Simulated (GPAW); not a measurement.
# Optical spectrum of Cu2Se (Berzelianite), level by level

How far do the settings move the optical read-outs of Cu2Se (Berzelianite)? The cell comes from an older database entry, whose edges can differ from later determinations, mostly by under a per cent.

Program: GPAW 26.7.0. Level of theory: DFT, RPBE, plane-wave PAW (GPAW data sets), scalar-relativistic, RPA, optical limit. Results are calculated unless marked as measured.

The database entry behind the starting cell is an old determination (1945), so it need not match the best structure at ambient conditions.

### Step 1. Set-up

The structure is cubic, space group F-43m (No. 216). The conventional cell has a = 5.840 Å, b = 5.840 Å, c = 5.840 Å, α = 90.00°, β = 90.00°, γ = 90.00°. Nearest to Se lie 10 Cu at 2.53 to 2.92 Å. Nearest to Cu lie 4 Cu at 2.53 Å and 6 Se at 2.92 Å. Nearest to Cu lie 4 Se at 2.53 Å and 4 Cu at 2.53 Å. Farther neighbours and most contacts between anions are not listed.

As a file:

```cif
data_structure
_symmetry_space_group_name_H-M 'F-43m'
_symmetry_Int_Tables_number 216
_cell_length_a 5.8400
_cell_length_b 5.8400
_cell_length_c 5.8400
_cell_angle_alpha 90.000
_cell_angle_beta 90.000
_cell_angle_gamma 90.000
_cell_volume 199.18
loop_
_atom_site_label
_atom_site_type_symbol
_atom_site_symmetry_multiplicity
_atom_site_Wyckoff_symbol
_atom_site_fract_x
_atom_site_fract_y
_atom_site_fract_z
_atom_site_occupancy
Se1 Se 4 a 0.00000 0.00000 0.00000 1
Cu1 Cu 4 b 0.50000 0.00000 0.00000 1
Cu2 Cu 4 c 0.25000 0.25000 0.25000 1
```

### Step 2. Ground state

First the ground state: is it a metal or has it a gap?

This step: DFT, RPBE, plane-wave PAW (GPAW data sets), scalar-relativistic, ground state (GPAW 26.7.0).

File gs.py:

```python
from ase import Atoms
from ase.dft.bandgap import bandgap
from gpaw import GPAW, PW, FermiDirac

atoms = Atoms(['Se', 'Cu', 'Cu'],
              cell=[[0.000000000000, 2.920000000000, 2.920000000000],
                    [2.920000000000, 0.000000000000, 2.920000000000],
                    [2.920000000000, 2.920000000000, 0.000000000000]],
              scaled_positions=[[0.000000000000, 0.000000000000, 0.000000000000],
                                [0.500000000000, 0.500000000000, 0.500000000000],
                                [0.750000000000, 0.750000000000, 0.750000000000]],
              pbc=[True, True, True])
atoms.calc = GPAW(mode=PW(450), xc='RPBE', kpts={'size': (7, 7, 7), 'gamma': True},
                  occupations=FermiDirac(0.05), maxiter=150, txt='gs.txt')
print('energy (eV)', atoms.get_potential_energy())
print('Fermi level (eV)', atoms.calc.get_fermi_level())
print('valence electrons', atoms.calc.get_number_of_electrons())
print('gap (eV)', bandgap(atoms.calc, output=None)[0])
print('direct gap (eV)', bandgap(atoms.calc, direct=True, output=None)[0])
atoms.calc.write('gs.gpw')
```

The run is started by

```sh
$ OMP_NUM_THREADS=1 python gs.py
```

Numbers of over 12 decimals in the logs are rounded to 6 here.

The log of the run:

```text
__  _  _
 | _ |_)|_||  |
 |__||  | ||/\| - 26.7.0

Versions:
  Python: 3.12.14
  ASE:    3.29.0
  Numpy:  2.5.5
  Scipy:  1.18.1
  Libxc:  7.0.0

Input parameters:
  mode=PW(ecut=450.000000),
  kpts=MonkhorstPack(size=(7, 7, 7), gamma=True),
  maxiter=150,
  occupations=Occupations(name='fermi-dirac', width=0.05, fixmagmom=False),
  xc=XC(name='RPBE')

Diagonalizing LCAO Hamiltonian
Converting LCAO to pw mode

[...]
| band index |      eig [eV] | occ [0-2] |
|          0 |        -7.402 |     2.000 |
|        ... |               |           |
|          7 |         4.584 |     2.000 |
|          8 |         4.584 |     2.000 |
[...]
|         19 |        15.284 |     0.000 |
|         20 |        15.464 |     0.000 |

No gap
No difference between direct/indirect transitions

--- standard output ---
energy (eV) -9.348082
Fermi level (eV) 6.907018
valence electrons 28.0
gap (eV) 0.0
direct gap (eV) 0.0
[key lines of the parts left out:]
Converged in 10 steps
Free energy:      -9.350207
dipole moment: (-19.100177, -19.100177, -19.100177)  # |e|*Ang
```

It took 12 s on 1 thread of Intel Xeon Platinum 8488C (Sapphire Rapids), shared host; peak memory 0.14 GiB.

Numbers from this step:

| Property | Result |
| --- | --- |
| energy | -9.348 eV |
| Fermi energy | 6.907 eV |
| electrons | 28 |

There are states at the Fermi level within the smearing, so the occupations stay smeared and the carriers get a Drude term.

### Step 3. Bands for the response

At the fixed density, many empty bands are solved on the mesh of the response, since the spectrum sums over them.

This step: DFT, RPBE, plane-wave PAW (GPAW data sets), scalar-relativistic, bands at fixed density (GPAW 26.7.0).

File nscf.py:

```python
from ase.dft.bandgap import bandgap
from gpaw import GPAW, FermiDirac

calc = GPAW('gs.gpw').fixed_density(kpts={'size': (16, 16, 16), 'gamma': True}, nbands=46, convergence={'bands': 40},
                                    occupations=FermiDirac(0.05), txt='nscf.txt')
print('gap (eV)', bandgap(calc, output=None)[0])
print('direct gap (eV)', bandgap(calc, direct=True, output=None)[0])
print('top band over the Fermi level (eV)', min(calc.get_eigenvalues(kpt=k)[39] for k in range(len(calc.get_ibz_k_points()))) - calc.get_fermi_level())
calc.write('full.gpw', mode='all')
```

The run is started by

```sh
$ OMP_NUM_THREADS=1 python nscf.py
```

The log of the run:

```text
Diagonalizing LCAO Hamiltonian
Converting LCAO to pw mode
convergence criteria:
- Maximum integral of absolute [eigenst]ate change: 4e-08 eV^2 / valence electron
maximum number of iterations: 150

SCF iterations
|iter     |      energy | eigst |  dens |
|iter:   1||             | +3.25 |       |
|iter:   2||             | +1.80 |       |
|iter:   3||             | +0.82 |       |
[...]
|iter:  12||             | -6.28 |       |
|iter:  13||             | -6.88 |       |
|iter:  14||             | -7.48c|       |
SCF steps: 14
  __  _  _
 | _ |_)|_||  |
 |__||  | ||/\| - 26.7.0

Versions:
  Python: 3.12.14
  ASE:    3.29.0
  Numpy:  2.5.5
  Scipy:  1.18.1
  Libxc:  7.0.0

Input parameters:
  mode=PW(ecut=450.000000),
  convergence={'bands': 40},
  gpts=array([21, 21, 21]),
  kpts=MonkhorstPack(size=(16, 16, 16), gamma=True),
  maxiter=150,
  nbands=46,
  occupations=Occupations(name='fermi-dirac', width=0.05, fixmagmom=False),
  parallel={},
  xc=XC(name='RPBE')

--- standard output ---
gap (eV) 0.0
direct gap (eV) 0.0
top band over the Fermi level (eV) 29.638821
```

The job ended after 3.1 min (1 thread; peak memory 0.3 GiB).

### Step 4. Dielectric function, RPA

Transitions between filled and empty bands, summed over the zone, give the optical response, so mesh, band count and broadening shape it.

The induced potential is part of this response.

This step: DFT, RPBE, plane-wave PAW (GPAW data sets), scalar-relativistic, RPA, optical limit (GPAW 26.7.0).

File df.py:

```python
from gpaw.response.df import DielectricFunction

df = DielectricFunction('full.gpw', frequencies={'type': 'nonlinear', 'domega0': 0.03, 'omega2': 8},
                        ecut=80,
                        eta=0.05,
                        nbands=40,
                        rate=0.2,
                        txt='df.txt')
for direction in ['x']:
    df.get_dielectric_function(xc='RPA', direction=direction, filename=f'df_{direction}.csv')
```

The run is started by

```sh
$ OMP_NUM_THREADS=1 python df.py
```

The log of the run:

```text
Using integrator: PointIntegrator
NonLinearFrequencyDescriptor(from 0.000 to 49.845 eV, 465 points)
Nonperiodic BCs:  [False False False]
Using integrator: PointIntegrator
NonLinearFrequencyDescriptor(from 0.000 to 49.845 eV, 465 points)
Nonperiodic BCs:  [False False False]
Using integrator: PointIntegrator

Calculating chi0 body with:
    Ground state adapter containing:
    Number of spins: 1
    Number of kpoints: 4096
    Number of irreducible kpoints: 145
    Number of completely occupied states: 12
    Number of partially occupied states: 15

[...]
Integral kind: spectral function wings

Calculating drude chi0 with:
    Number of frequency points:465
    Plasma frequency decay rate: 0.2 eV

    Ground state adapter containing:
    Number of spins: 1
    Number of kpoints: 4096
    Number of irreducible kpoints: 145
    Number of completely occupied states: 12
    Number of partially occupied states: 15

Symmetries of q_c:
    Direct symmetries (Uq -> q): 24
    Indirect symmetries (TUq -> q): 24
In total 48 allowed symmetries.

145 groups of equivalent kpoints. 96.4599609375% reduction.

Integral kind: intraband
Plasma frequency:
[[0.99-0.j 0.  -0.j 0.  -0.j]
 [0.  -0.j 0.99-0.j 0.  +0.j]
 [0.  -0.j 0.  +0.j 0.99-0.j]]
```

Wall time 31 s (1 thread); peak memory 0.33 GiB.

Numbers from this step:

* centre of weight of the strongest loss peak in the window: 18.38 eV

The Im ε, E ∥ x has structure finer than the step of the table below, so its rows give means over 0.5 eV, whole bins alone (the curve runs from 0.619 to 29.5 eV). Peaks (eV: height): 0.65: 16.3, 1.01: 17.7, 1.35: 16.7, 2.06: 18.3, 2.66: 21.7, 3.68: 12.0.

Sum at mesh points, not converged in k. Im ε, E ∥ x against photon energy; means over each step:

photon energy (eV), Im ε, E ∥ x and a bar:
```
      1.0       12.9 #####################
      1.5       14.8 ########################
      2.0       15.3 #########################
      2.5       18.5 ##############################
      3.0       11.1 ##################
      3.5        9.3 ###############
      4.0       10.0 ################
      4.5        8.9 ##############
      5.0        7.9 #############
      5.5        8.6 ##############
      6.0        7.7 ############
      6.5        6.8 ###########
      7.0        4.1 ######
      7.5        3.3 #####
      8.0        4.3 #######
      8.5        3.1 #####
      9.0        2.3 ###
      9.5        2.8 ####
     10.0        2.0 ###
     10.5        1.5 ##
     11.0        1.4 ##
     11.5        1.2 ##
     12.0        1.0 #
     12.5        1.0 #
     13.0        1.0 #
     13.5        0.8 #
     14.0        0.8 #
     14.5        0.7 #
     15.0        0.7 #
     15.5        0.6 #
     16.0        0.6 #
     16.5        0.6 #
     17.0        0.5 
     17.5        0.6 
     18.0        0.6 #
     18.5        0.6 #
     19.0        0.6 #
     19.5        0.5 
     20.0        0.4 
     20.5        0.4 
     21.0        0.4 
     21.5        0.4 
     22.0        0.4 
     22.5        0.4 
     23.0        0.3 
     23.5        0.3 
     24.0        0.3 
     24.5        0.3 
     25.0        0.3 
     25.5        0.3 
     26.0        0.3 
     26.5        0.3 
     27.0        0.3 
     27.5        0.3 
     28.0        0.3 
     28.5        0.2 
     29.0        0.3
```

### Step 5. Carrier damping, 0.4 eV

The Drude term's damping is changed.

Edit df.py of step 4 so:

```diff
@@ -6,3 +6,3 @@
                         nbands=40,
-                        rate=0.2,
+                        rate=0.4,
                         txt='df.txt')
```

The run is started by

```sh
$ OMP_NUM_THREADS=1 python df.py
```

The log of the run:

```text
Using integrator: PointIntegrator
NonLinearFrequencyDescriptor(from 0.000 to 49.845 eV, 465 points)
Nonperiodic BCs:  [False False False]
Using integrator: PointIntegrator
NonLinearFrequencyDescriptor(from 0.000 to 49.845 eV, 465 points)
Nonperiodic BCs:  [False False False]
Using integrator: PointIntegrator

Calculating chi0 body with:
    Ground state adapter containing:
    Number of spins: 1
    Number of kpoints: 4096
    Number of irreducible kpoints: 145
    Number of completely occupied states: 12
    Number of partially occupied states: 15

[...]
Integral kind: spectral function wings

Calculating drude chi0 with:
    Number of frequency points:465
    Plasma frequency decay rate: 0.4 eV

    Ground state adapter containing:
    Number of spins: 1
    Number of kpoints: 4096
    Number of irreducible kpoints: 145
    Number of completely occupied states: 12
    Number of partially occupied states: 15

Symmetries of q_c:
    Direct symmetries (Uq -> q): 24
    Indirect symmetries (TUq -> q): 24
In total 48 allowed symmetries.

145 groups of equivalent kpoints. 96.4599609375% reduction.

Integral kind: intraband
Plasma frequency:
[[0.99-0.j 0.  -0.j 0.  -0.j]
 [0.  -0.j 0.99-0.j 0.  +0.j]
 [0.  -0.j 0.  +0.j 0.99-0.j]]
```

The job ended after 31 s (1 thread; peak memory 0.32 GiB).

The runs together. Table of Im ε by photon energy; read off at these points:

```tsv
photon energy (eV)	base run	carrier damping, 0.4 eV
0.7	11.1	-
1.0	17.4	-
1.3	14.8	14.9
2.0	17.1	17.2
2.7	18.5	18.5
3.0	13.1	13.1
3.7	11.5	11.5
4.0	10.9	10.9
5.0	7.72	7.72
6.0	7.94	7.94
7.0	4.04	4.04
8.0	4.67	4.68
9.0	2.06	2.07
10.0	2.03	2.03
11.0	1.40	1.40
12.0	0.989	0.989
13.0	1.01	1.01
14.0	0.825	0.825
15.0	0.689	0.689
16.0	0.600	0.600
17.0	0.546	0.546
18.0	0.568	0.568
19.0	0.599	0.599
20.0	0.437	0.437
21.0	0.362	0.362
22.0	0.367	0.367
23.0	0.357	0.357
24.0	0.320	0.320
25.0	0.317	0.317
26.0	0.309	0.309
27.0	0.290	0.290
28.0	0.270	0.270
29.0	0.268	0.268
```

The centre of weight of the strongest loss peak stays at 18.4 eV, at about the same cost with the bands' step included (this step alone took 31 s, against 31 s).

The most distinct maxima of the Im ε (base run) lie at 0.7, 1.0, 1.3, 2.1 and 2.7 eV, the highest at 2.66 eV.

### Step 6. ALDA kernel

ALDA on top of RPA lets exchange and correlation respond too.

This step: DFT, RPBE, plane-wave PAW (GPAW data sets), scalar-relativistic, linear-response TDDFT with the ALDA kernel, optical limit (GPAW 26.7.0).

File df.py:

```python
from gpaw.response.df import DielectricFunction

df = DielectricFunction('full.gpw', frequencies={'type': 'nonlinear', 'domega0': 0.03, 'omega2': 8},
                        ecut=80,
                        eta=0.05,
                        nbands=40,
                        rate=0.2,
                        txt='df.txt')
for direction in ['x']:
    df.get_dielectric_function(xc='ALDA', direction=direction, filename=f'df_{direction}.csv')
```

The run is started by

```sh
$ OMP_NUM_THREADS=1 python df.py
```

The log of the run:

```text
Using integrator: PointIntegrator
NonLinearFrequencyDescriptor(from 0.000 to 49.845 eV, 465 points)
Nonperiodic BCs:  [False False False]
Using integrator: PointIntegrator
NonLinearFrequencyDescriptor(from 0.000 to 49.845 eV, 465 points)
Nonperiodic BCs:  [False False False]
Using integrator: PointIntegrator

Calculating chi0 body with:
    Ground state adapter containing:
    Number of spins: 1
    Number of kpoints: 4096
    Number of irreducible kpoints: 145
    Number of completely occupied states: 12
    Number of partially occupied states: 15

[...]
Integral kind: spectral function wings

Calculating drude chi0 with:
    Number of frequency points:465
    Plasma frequency decay rate: 0.2 eV

    Ground state adapter containing:
    Number of spins: 1
    Number of kpoints: 4096
    Number of irreducible kpoints: 145
    Number of completely occupied states: 12
    Number of partially occupied states: 15

Symmetries of q_c:
    Direct symmetries (Uq -> q): 24
    Indirect symmetries (TUq -> q): 24
In total 48 allowed symmetries.

145 groups of equivalent kpoints. 96.4599609375% reduction.

Integral kind: intraband
Plasma frequency:
[[0.99-0.j 0.  -0.j 0.  -0.j]
 [0.  -0.j 0.99-0.j 0.  +0.j]
 [0.  -0.j 0.  +0.j 0.99-0.j]]
```

The job ended after 35 s (1 thread; peak memory 0.77 GiB).

This step gave:

| Quantity | Value |
| --- | --- |
| centre of weight of the strongest loss peak in the window | 18.69 eV |

The Im ε has structure finer than the step of the table below, so its rows give means over 1 eV, whole bins alone (the curve runs from 0.619 to 29.5 eV). Peaks (eV: height): base run 0.7: 16.3, 1.0: 17.7, 1.3: 16.7, 2.1: 18.3, 2.7: 21.7, 3.7: 12.0; ALDA kernel 0.7: 16.5, 1.0: 18.0, 1.3: 17.1, 2.1: 18.5, 2.6: 21.8, 3.7: 12.2, 5.6: 10.3.

The runs together. The Im ε by photon energy; means over each step:

```tsv
photon energy (eV)	base run	ALDA kernel
2	15.5	15.7
3	12.4	12.4
4	10.1	10.3
5	8.13	8.42
6	7.87	8.09
7	4.43	4.43
8	3.91	4.02
9	2.51	2.55
10	2.13	2.07
11	1.35	1.33
12	1.06	1.06
13	0.949	0.944
14	0.803	0.807
15	0.698	0.712
16	0.617	0.632
17	0.546	0.559
18	0.574	0.589
19	0.562	0.568
20	0.433	0.439
21	0.370	0.379
22	0.375	0.390
23	0.346	0.348
24	0.321	0.321
25	0.312	0.311
26	0.302	0.300
27	0.286	0.279
28	0.268	0.254
```

The centre of weight of the strongest loss peak goes from 18.4 to 18.7 eV, at about the same cost with the bands' step included (this step alone took 35 s, against 31 s).

### Step 7. Broadening, 0.02 eV

Only the lines' width or shape changes, not the transitions.

This step: DFT, RPBE, plane-wave PAW (GPAW data sets), scalar-relativistic, RPA, optical limit (GPAW 26.7.0).

File df.py:

```python
from gpaw.response.df import DielectricFunction

df = DielectricFunction('full.gpw', frequencies={'type': 'nonlinear', 'domega0': 0.03, 'omega2': 8},
                        ecut=80,
                        eta=0.02,
                        nbands=40,
                        rate=0.2,
                        txt='df.txt')
for direction in ['x']:
    df.get_dielectric_function(xc='RPA', direction=direction, filename=f'df_{direction}.csv')
```

The run is started by

```sh
$ OMP_NUM_THREADS=1 python df.py
```

The log of the run:

```text
Using integrator: PointIntegrator
NonLinearFrequencyDescriptor(from 0.000 to 49.845 eV, 465 points)
Nonperiodic BCs:  [False False False]
Using integrator: PointIntegrator
NonLinearFrequencyDescriptor(from 0.000 to 49.845 eV, 465 points)
Nonperiodic BCs:  [False False False]
Using integrator: PointIntegrator

Calculating chi0 body with:
    Ground state adapter containing:
    Number of spins: 1
    Number of kpoints: 4096
    Number of irreducible kpoints: 145
    Number of completely occupied states: 12
    Number of partially occupied states: 15

[...]
Integral kind: spectral function wings

Calculating drude chi0 with:
    Number of frequency points:465
    Plasma frequency decay rate: 0.2 eV

    Ground state adapter containing:
    Number of spins: 1
    Number of kpoints: 4096
    Number of irreducible kpoints: 145
    Number of completely occupied states: 12
    Number of partially occupied states: 15

Symmetries of q_c:
    Direct symmetries (Uq -> q): 24
    Indirect symmetries (TUq -> q): 24
In total 48 allowed symmetries.

145 groups of equivalent kpoints. 96.4599609375% reduction.

Integral kind: intraband
Plasma frequency:
[[0.99-0.j 0.  -0.j 0.  -0.j]
 [0.  -0.j 0.99-0.j 0.  +0.j]
 [0.  -0.j 0.  +0.j 0.99-0.j]]
```

Run time: 34 s. Hardware: 1 thread; peak memory 0.32 GiB.

Numbers from this step:

- centre of weight of the strongest loss peak in the window: 18.34 eV

The Im ε has structure finer than the step of the table below, so its rows give means over 1 eV, whole bins alone (the curve runs from 0.619 to 29.5 eV). Peaks (eV: height): base run 0.7: 16.3, 1.0: 17.7, 1.3: 16.7, 2.1: 18.3, 2.7: 21.7, 3.7: 12.0; broadening, 0.02 eV 0.7: 25.1, 1.0: 21.7, 1.1: 21.4, 1.3: 18.8, 1.6: 18.7, 2.0: 20.7, 2.7: 27.0.

The runs together. Table of Im ε by photon energy; means over each step:

```tsv
photon energy (eV)	base run	broadening, 0.02 eV
2	15.5	15.6
3	12.4	12.5
4	10.1	10.2
5	8.13	8.12
6	7.87	7.98
7	4.43	4.38
8	3.91	3.95
9	2.51	2.46
10	2.13	2.14
11	1.35	1.34
12	1.06	1.05
13	0.949	0.943
14	0.803	0.797
15	0.698	0.695
16	0.617	0.614
17	0.546	0.540
18	0.574	0.574
19	0.562	0.563
20	0.433	0.430
21	0.370	0.367
22	0.375	0.375
23	0.346	0.345
24	0.321	0.320
25	0.312	0.311
26	0.302	0.302
27	0.286	0.285
28	0.268	0.268
```

The centre of weight of the strongest loss peak goes from 18.4 to 18.3 eV, at about the same cost with the bands' step included (this step alone took 34 s, against 31 s).

[end of part 1 of 2]

[Machine, clock and banner lines and Python warnings are left out of the logs.]

[Logs are printed without paths, hosts, clocks, repeated set-up lines and the standing remarks that a program may print on its own settings, such as how far it seeks lower states.]

[Hosts, paths, dates, database ids (printed as entryN), source tags and the programs' standing remarks are cut or masked in the printed files.]
